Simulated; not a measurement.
# HfZrS4 (model structure): optical spectrum from first principles, part 2 of 2

Aim: the dielectric function of HfZrS4 (model structure), and the optical constants that follow from it. The cell was made here by substitution or stacking, whether or not such a phase is known. It was built so: All Se replaced by S and Ti replaced by Hf in the P2/m structure of ZrTiSe4. The cell given below was relaxed beforehand with the program.

DFT, PBE, plane-wave PAW, default files, scalar-relativistic, independent-particle optical response without local fields.

So far, electronic dielectric constant ε∞, mean over x, y and z (by symmetry where fewer were run): step 2 (spectrum) 8.56.

## 3. Static response with local fields

Perturbation theory gives the static response with local fields and the functional's kernel, and it needs no empty bands.

This step: DFT, PBE, plane-wave PAW, default files, scalar-relativistic, static field response by perturbation theory with local fields.

Input file input.yaml:

```yaml
crystal:
  lattice:
    - [6.8099965992, 0.0, -0.0189615326]
    - [0.0, 3.6709841565, 0.0]
    - [-0.0192723774, 0.0, 6.3529601468]
  atoms:
    - { symbol: Hf, position: [0.0, 0.0, 0.0] }
    - { symbol: Zr, position: [0.0, 0.5, 0.5] }
    - { symbol: S, position: [0.7877943738, 0.5, 0.1630708439] }
    - { symbol: S, position: [0.2122056262, 0.5, 0.8369291561] }
    - { symbol: S, position: [0.7873698481, 0.0, 0.6675255889] }
    - { symbol: S, position: [0.2126301519, 0.0, 0.3324744111] }
kpoints:
  mp_grid: { grid: [4, 6, 4] }
scf:
  occupations: { method: fixed }
hamiltonian:
  xc: pbe
  pseudopotentials: { kind: paw }
dielectric: {}
```

Launch:

```
dft run input.yaml --threads 2 --pin off --max-ram 5120MiB --backend cpu --events-out ev --progress --plain --runs-dir out
```

Numbers of over 12 decimals in the logs are rounded to 6 here.

The log of the run:

```text
[...]
Crystal: 6 atoms, lattice volume = 158.819 Å³
Basis set: ecut = 420 eV, 3093 PW (Γ), exchange–correlation on 96×50×90 points (8 copies of the dense FFT grid, shifted against one another)
Bands: 38, of which v1, the nominal top of the filled ones, is band 31 counted from 1 (30 counted from 0)
Symmetry: 4 space group operations
k-points: 52 of 96 (irreducible under 1 space group operation, time reversal used)
[...]
SCF iter   1: F=—  HF=-23522.858470 eV  |F-HF|=—  |Δ(HF+E_count)|=         —  Δρ=1.33e-3  dr2=3.29e-3  ethr=1.77e-3  ⟨swp⟩=5.0  Hψ=6521  notcnv=0  defer=250
[...]
SCF iter  11: F=-23522.856810 eV  HF=-23522.856810 eV  |F-HF|=7.28e-12  |Δ(HF+E_count)|=  2.55e-10  Δρ=1.05e-7  dr2=3.72e-11  ethr=1.00e-12  ⟨swp⟩=11.2  Hψ=6926  notcnv=0
SCF 1 converged in 11 iterations: F = -23522.856810 eV  dr2 = 3.72e-11
[...]
NSCF: frozen V_eff on 2 k-points
DFPT response loops at Γ: preconditioner auto → none (the input reference at scf.mixing.eps_inf says where Resta's filter doesn't serve); β = 0.50; Broyden in place of MSR1
── the response to a field inside a basis, on 6×12×6 k-points: an SCF that follows is theirs, and a resumed run solves both again ──
Bands: 32, of which v1, the nominal top of the filled ones, is band 31 counted from 1 (30 counted from 0)
k-points: 108 of 432
[...]
Eigensolver: Dense (108 Hₖ)
SCF iter   1: F=—  HF=-23522.824926 eV  |F-HF|=—  |Δ(HF+E_count)|=         —  Δρ=2.59e-4  dr2=6.66e-5  ethr=1.00e-1
[...]
SCF iter   4: F=-23522.824943 eV  HF=-23522.824943 eV  |F-HF|=1.41e-8  |Δ(HF+E_count)|=   4.62e-7  Δρ=6.63e-6  dr2=7.33e-8  ethr=2.55e-9
SCF 1 converged in 4 iterations: F = -23522.824943 eV  dr2 = 7.33e-8
[...]
SCF converged after 11 iterations
Free energy (F): -23522.856810 eV
[...]
Internal energy: -23522.856810 eV  (E = F + TS)
E sigma→0 (E₀):  -23522.856810 eV
Fermi energy:    5.778581 eV
[...]
--- Band table (eV; the first three rows and the last of 52) ---
  k-point 0: bands = [... 27 lower, 4.7510, 5.3416, 5.7715, 5.7786, 7.0304, 7.6140, 7.6769, 8.3268, ... 3 higher]
  k-point 1: bands = [... 27 lower, 4.7545, 4.8390, 5.3901, 5.5378, 7.1260, 7.7216, 8.0738, 8.5510, ... 3 higher]
  k-point 2: bands = [... 27 lower, 4.8835, 4.9174, 5.4083, 5.4178, 7.2743, 7.5591, 8.5689, 8.8875, ... 3 higher]
  k-point 51: bands = [... 27 lower, 4.7162, 4.7325, 4.7994, 4.8523, 6.9196, 6.9866, 9.2115, 9.5210, ... 3 higher]
--- Dielectric response (ions clamped): 3 representative field directions + reference, inside a basis on a mesh of 432 k-points (Σ response iterations 18) ---
  ε∞ (high-frequency dielectric tensor):
        3.326646    -0.000000    -0.015371
       -0.000000     9.117526    -0.000000
       -0.015371    -0.000000     9.197474
  Born effective charges Z* (e; rows j = field, columns β = displacement):
    site 0:
         1.28474   -0.00000   -0.04119
        -0.00000    6.60014   -0.00000
        -0.07164   -0.00000    6.68407
    site 1:
         1.38108   -0.00000    0.01251
        -0.00000    7.08165   -0.00000
         0.04757   -0.00000    7.03249
    site 2:
        -0.66840    0.00000    0.00030
         0.00000   -3.35314    0.00000
         0.00658    0.00000   -3.45541
    site 3:
        -0.66840    0.00000    0.00030
         0.00000   -3.35314    0.00000
         0.00658    0.00000   -3.45541
    site 4:
        -0.66452    0.00000    0.01404
         0.00000   -3.48775    0.00000
         0.00545    0.00000   -3.40287
    site 5:
        -0.66452    0.00000    0.01404
         0.00000   -3.48775    0.00000
         0.00545    0.00000   -3.40287
  Z* charge neutrality: 1.107e-2 e pre-enforcement
  solved inside a basis spanned on kpoints, on 6×12×6 k-points, its susceptibility summed on 6×12×8: ε∞ is read to err by 3.3e-2, Z* by 3.4e-2 e (field_mesh: kpoints solves on kpoints); Z* is corrected for what the basis lacks
```

The job ended after 3.8 min (2 threads of Arm Neoverse V2, shared host; peak memory 1.9 GiB).

This step gave:

```
electronic dielectric constant ε∞, mean over x, y and z (by symmetry where fewer were run) : 7.214
```

ε∞ with local fields:

```
 3.33  0.00 -0.02
 0.00  9.12  0.00
-0.02  0.00  9.20
```

Diagonal elements. Born, by row:

| atom | Z*xx (e) | Z*yy (e) | Z*zz (e) |
| --- | --- | --- | --- |
| Hf1 | 1.285 | 6.6 | 6.684 |
| Zr2 | 1.381 | 7.082 | 7.032 |
| S3 | -0.668 | -3.353 | -3.455 |
| S4 | -0.668 | -3.353 | -3.455 |
| S5 | -0.665 | -3.488 | -3.403 |
| S6 | -0.665 | -3.488 | -3.403 |

Mean Born charges are Hf +4.86, Zr +5.17 and S -2.51, against formal valences of +4, +4 and -2. They are far from isotropic: Zr has +1.38, +7.08 and +7.03 along x, y and z.

## 4. Summary of results

```yaml
electronic_dielectric_constant_eps_infinity_mean_over_x_y_and_z_by_symmetry_where_fewer_were_run_independent_particles: 8.56
absorption_onset_first_axis_alpha_over_1e4_cm_minus1_or_the_direct_gap_if_that_lies_higher: 1.84 eV
main_peak_of_im_epsilon_first_axis: 8.49 eV
centre_of_weight_of_the_strongest_loss_peak_in_the_window_first_axis: 18.6 eV
photocurrent_from_vertical_transitions_in_a_film_500_nm_thick_on_a_perfect_mirror_two_passes_am1p5g_no_front_reflection_all_carriers_collected: 25.3 mA/cm²
electronic_dielectric_constant_eps_infinity_mean_over_x_y_and_z_by_symmetry_where_fewer_were_run_static_response_with_local_fields: 7.21
```

In words: At this level (PBE, independent particles) HfZrS4 has a mean ε∞ = 8.56 (7.21 with local fields) and n = 2.52 at 1550 nm (E ∥ x); absorption sets in near 1.8 eV, and Im ε peaks at 8.5 eV (E ∥ x). The absorption coefficient passes 10⁴ cm⁻¹ only at 1.84 eV, 0.66 eV above the least direct gap: the lowest transitions are weak or forbidden for this polarisation, or few states take part. Distinct maxima of Im ε, read by a parabola through the highest points, lie at 5.48 eV (7.5), 6.00 eV (7.7), 6.61 eV (7.4) and 8.49 eV (7.9) for E ∥ x. The static values by axis are 6.16 (x), 9.75 (y), 9.79 (z). The f-sum over the summed bands holds 43.6 of the cell's 62 electrons outside the frozen cores. Up to 30 eV the strength has a mean oscillator energy of 7.5 eV, close to the main peak. With local fields and the functional's kernel the static response is 7.21 against 8.56 for independent particles (-16 %). In the base spectrum excitons and phonon-assisted transitions are missing, and so are local fields; PBE gaps are as a rule too small, which pulls the onset down and ε∞ up. In the base run ε includes the program's bounded estimate of what the bands above those summed add. Spin-orbit coupling is left out although heavy atoms are present. Besides steps told in other documents, this task had 1 step that ran out of time; those not told in a step above aren't shown.

[Logs are printed without paths, hosts, clocks, repeated set-up lines and the standing remarks that a program may print on its own settings, such as how far it seeks lower states.]

[Hosts, paths, dates, database ids (printed as entryN), source tags and the programs' standing remarks are cut or masked in the printed files.]
